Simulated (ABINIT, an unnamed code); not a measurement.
# CsPbCl3 (Pm-3m): Bethe-Salpeter spectra with ABINIT, part 2 of 2

Wanted: excitons and ε₂ of CsPbCl3 (Pm-3m), with cost.

ABINIT 10.8.3 and the unnamed code; PBE and many-body steps on it, plane waves. Known limits of the many-body steps: not at the basis limit; exchange with frozen shells missing; no spin-orbit coupling; coarse k mesh; bindings not settled in the k mesh.

So far. Step 12 (Empty states on the mesh, 4×4×4 mesh, 39 bands): On this mesh the gap is 2.231 eV.

**13. Denser, shifted k mesh (4×4×4) (continued)**

Mean over the three Cartesian directions of q; broadening 0.15 eV; transition window only. Limits: finite bands, cutoff and mesh; exchange with frozen shells missing; no spin-orbit coupling; exciton not shown settled in the k mesh. The ε₂ by photon energy; read off at these points:

| photon energy (eV) | BSE | no electron-hole interaction | Kohn-Sham, no shift |
| --- | --- | --- | --- |
| 0.000 | 0 | 0 | 0 |
| 0.250 | 0.0097 | 0.00487 | 0.0113 |
| 0.500 | 0.0199 | 0.00987 | 0.0236 |
| 0.750 | 0.0312 | 0.0152 | 0.0377 |
| 1.000 | 0.0445 | 0.0211 | 0.0554 |
| 1.250 | 0.0609 | 0.0279 | 0.0799 |
| 1.500 | 0.0824 | 0.0359 | 0.118 |
| 1.750 | 0.113 | 0.0458 | 0.194 |
| 2.000 | 0.160 | 0.0586 | 0.419 |
| 2.250 | 0.245 | 0.0762 | 1.22 |
| 2.500 | 0.440 | 0.103 | 1.11 |
| 2.750 | 1.16 | 0.148 | 1.58 |
| 3.000 | 2.77 | 0.25 | 1.94 |
| 3.250 | 2.48 | 0.628 | 3.38 |
| 3.500 | 3.26 | 1.23 | 3.25 |
| 3.750 | 4.94 | 1.28 | 3.12 |
| 3.850 | 5.65 | 1.54 | 3.01 |
| 4.000 | 4.72 | 1.62 | 3.24 |
| 4.250 | 3.65 | 2.36 | 3.56 |
| 4.400 | 3.69 | 3.35 | 3.72 |
| 4.500 | 3.43 | 3.38 | 3.47 |
| 4.750 | 4.02 | 3.20 | 3.36 |
| 4.900 | 4.41 | 3.15 | 3.07 |
| 5.000 | 4.10 | 3.02 | 3.02 |
| 5.250 | 3.11 | 3.25 | 3.10 |
| 5.500 | 2.84 | 3.68 | 2.73 |
| 5.550 | 2.68 | 3.73 | 2.62 |
| 5.750 | 2.27 | 3.38 | 2.40 |
| 6.000 | 2.08 | 3.18 | 2.32 |
| 6.250 | 1.73 | 2.93 | 2.38 |
| 6.500 | 1.99 | 3.08 | 2.37 |
| 6.750 | 1.95 | 2.57 | 2.23 |
| 7.000 | 2.06 | 2.31 | 2.20 |
| 7.250 | 1.75 | 2.34 | 2.13 |
| 7.500 | 1.98 | 2.38 | 2.22 |
| 7.750 | 2.01 | 2.31 | 2.68 |
| 8.000 | 1.96 | 2.20 | 3.26 |
| 8.050 | 1.92 | 2.20 | 3.26 |
| 8.250 | 2.11 | 2.15 | 2.99 |
| 8.450 | 2.58 | 2.14 | 2.77 |
| 8.500 | 2.48 | 2.14 | 2.69 |
| 8.750 | 2.04 | 2.35 | 2.24 |
| 9.000 | 2.06 | 2.95 | 1.99 |

**14. Screening cutoff above the file's**

Contents of run.abi:

```
acell 3*1.0 Angstrom
rprim 
  5.605000000000 0.000000000000 0.000000000000
  0.000000000000 5.605000000000 0.000000000000
  0.000000000000 0.000000000000 5.605000000000
ntypat 3
znucl 55 82 17
natom 5
typat 1 2 3 3 3
xred 
  0.000000000000 0.000000000000 0.000000000000
  0.500000000000 0.500000000000 0.500000000000
  0.500000000000 0.500000000000 0.000000000000
  0.000000000000 0.500000000000 0.500000000000
  0.500000000000 0.000000000000 0.500000000000
pp_dirpath "pseudos"
pseudos "Cs.upf, Pb.upf, Cl.upf"
ecut 25
ngkpt 2 2 2
nshiftk 1
shiftk 0 0 0
kptopt 1
chksymbreak 0
istwfk *1
occopt 1
irdwfk 1
optdriver 99
bs_calctype 1
mbpt_sciss 1.165 eV
bs_loband 21
nband 25
bs_exchange_term 1
bs_coulomb_term 11
bs_coupling 0
bs_algorithm 1
bs_freq_mesh 0 6 0.05 eV
zcut 0.15 eV
ecuteps 13.2
ecutwfn 12.5
inclvkb 2
irdscr 1
indata_prefix "in"
outdata_prefix "out"
tmpdata_prefix "tmp"
```

Launch:

```bash
$ OMP_NUM_THREADS=1 mpirun -n 4 abinit run.abi > log
```

The run ended normally, though the input holds a fault or crude settings.

The fault put into this input: screening cutoff above the file's.

**15. The runs together**

| run | mesh | transitions | broadening (eV) | direct gap (eV) | lowest state (eV) | binding (eV) | mesh cell's term (eV) | tallest peak (eV) | height |
| --- | --- | --- | --- | --- | --- | --- | --- | --- | --- |
| excitons | 2×2×2 | 720 | 0.15 | 3.098 | 2.508 | 0.590 | 0.508 | 2.50 | 30.1 |
| triplet (no exchange term) | 2×2×2 | 168 | 0.15 | 3.098 | 2.352 | 0.746 | 0.508 | - | - |
| beyond Tamm-Dancoff | 2×2×2 | 168 | 0.15 | 3.098 | 2.510 | 0.588 | 0.508 | 2.50 | 28.0 |
| model screening | 2×2×2 | 720 | 0.15 | 3.098 | - | - | 0.927 | 2.25 | 23.7 |
| denser, shifted k mesh (4×4×4) | 4×4×4 | 5760 | 0.15 | 3.395 | - | - | 0.464 | 3.85 | 5.65 |
| denser, shifted k mesh (4×4×4) | 4×4×4 | 5760 | 0.15 | 3.395 | - | - | 0.464 | 3.85 | 5.65 |

**16. Summary of results**

| Quantity | Value |
| --- | --- |
| excitons | lowest state 2.508 eV (not settled in the k mesh) |
| triplet (no exchange term) | lowest state 2.352 eV (not settled in the k mesh) |
| beyond Tamm-Dancoff | lowest state 2.510 eV (not settled in the k mesh) |
| model screening | tallest peak 2.2 eV |
| denser, shifted k mesh (4×4×4) | tallest peak 3.9 eV |
| denser, shifted k mesh (4×4×4) | tallest peak 3.9 eV |

In words: On the 2×2×2 mesh the lowest exciton lies at 2.508 eV, 0.590 eV below the direct gap; one cell of the mesh carries a screened Coulomb term of 0.51 eV, so this binding is not shown settled. Triplet (no exchange term), against «excitons (2×2×2)»: the lowest state moves by −0.156 eV (keys changed: bs_loband, nband, bs_exchange_term and bs_freq_mesh). Triplets are dark. Beyond Tamm-Dancoff, against «excitons (2×2×2)»: the lowest state stays within 0.01 eV (keys changed: bs_loband, nband, bs_coupling and bs_freq_mesh). Model screening, against «excitons (2×2×2)»: the tallest peak goes from 2.50 eV to 2.25 eV (keys changed: bs_coulomb_term, bs_algorithm, irdscr, mdf_epsinf, irdden, bs_haydock_niter and bs_haydock_tol). Denser, shifted k mesh (4×4×4), against «model screening (2×2×2)»: the tallest peak goes from 2.25 eV to 3.85 eV (keys changed: ngkpt, shiftk, kptopt and ecuteps). Denser, shifted k mesh (4×4×4), against «denser, shifted k mesh (4×4×4)»: the tallest peak stays. For «beyond Tamm-Dancoff» the program prints the energy to 0.01 eV alone, so further digits and smaller shifts mean nothing. A rigid shift treats all transitions alike. In the G0W0 table the openings from the upper filled bands to the empty bands at the same k run from +1.17 to +1.45 eV (median +1.43), where the shift is +1.17 eV, so peaks stand off by such differences. Lines within a few meV of each other can be one level split by numerical noise, or distinct levels. Screening is static and electronic alone, and only transitions inside the band window count. The 2×2×2 mesh is coarse for this cell, which bears on the long-range parts of exchange and screening. Where an edge is built on 6p states of lead, bismuth or thallium, scalar-relativistic gaps usually stand too wide, by a few tenths to over one eV. The norm-conserving file of at least one element keeps a d shell over frozen s and p shells of the same row. Exchange with those shells is missing from the self-energy, an error of 0.3 to 0.9 eV in cases checked, whose sign depends on which edge lies on those atoms. The many-body steps are scalar-relativistic: spin-orbit coupling is not in them.

[Paths, hosts, dates, memory and timing lines, banners, echoed tables and standing remarks are left out of the program output.]

[Logs are printed without paths, hosts, clocks, repeated set-up lines and the standing remarks that a program may print on its own settings, such as how far it seeks lower states.]

[Runs of the session that timed out or met a known fault of the program may be left out.]

[Hosts, paths, dates, database ids (printed as entryN), source tags and the programs' standing remarks are cut or masked in the printed files.]

[G0W0 gaps are taken among the corrected bands and points alone; a level outside them can change the order at an edge.]

[Where the unnamed code stands beside ABINIT at settings called matched, ABINIT's density can come from a denser mesh and the files from another edition; pairs whose starting gaps differed by over 0.03 eV were left out, so agreement reads better than it is.]
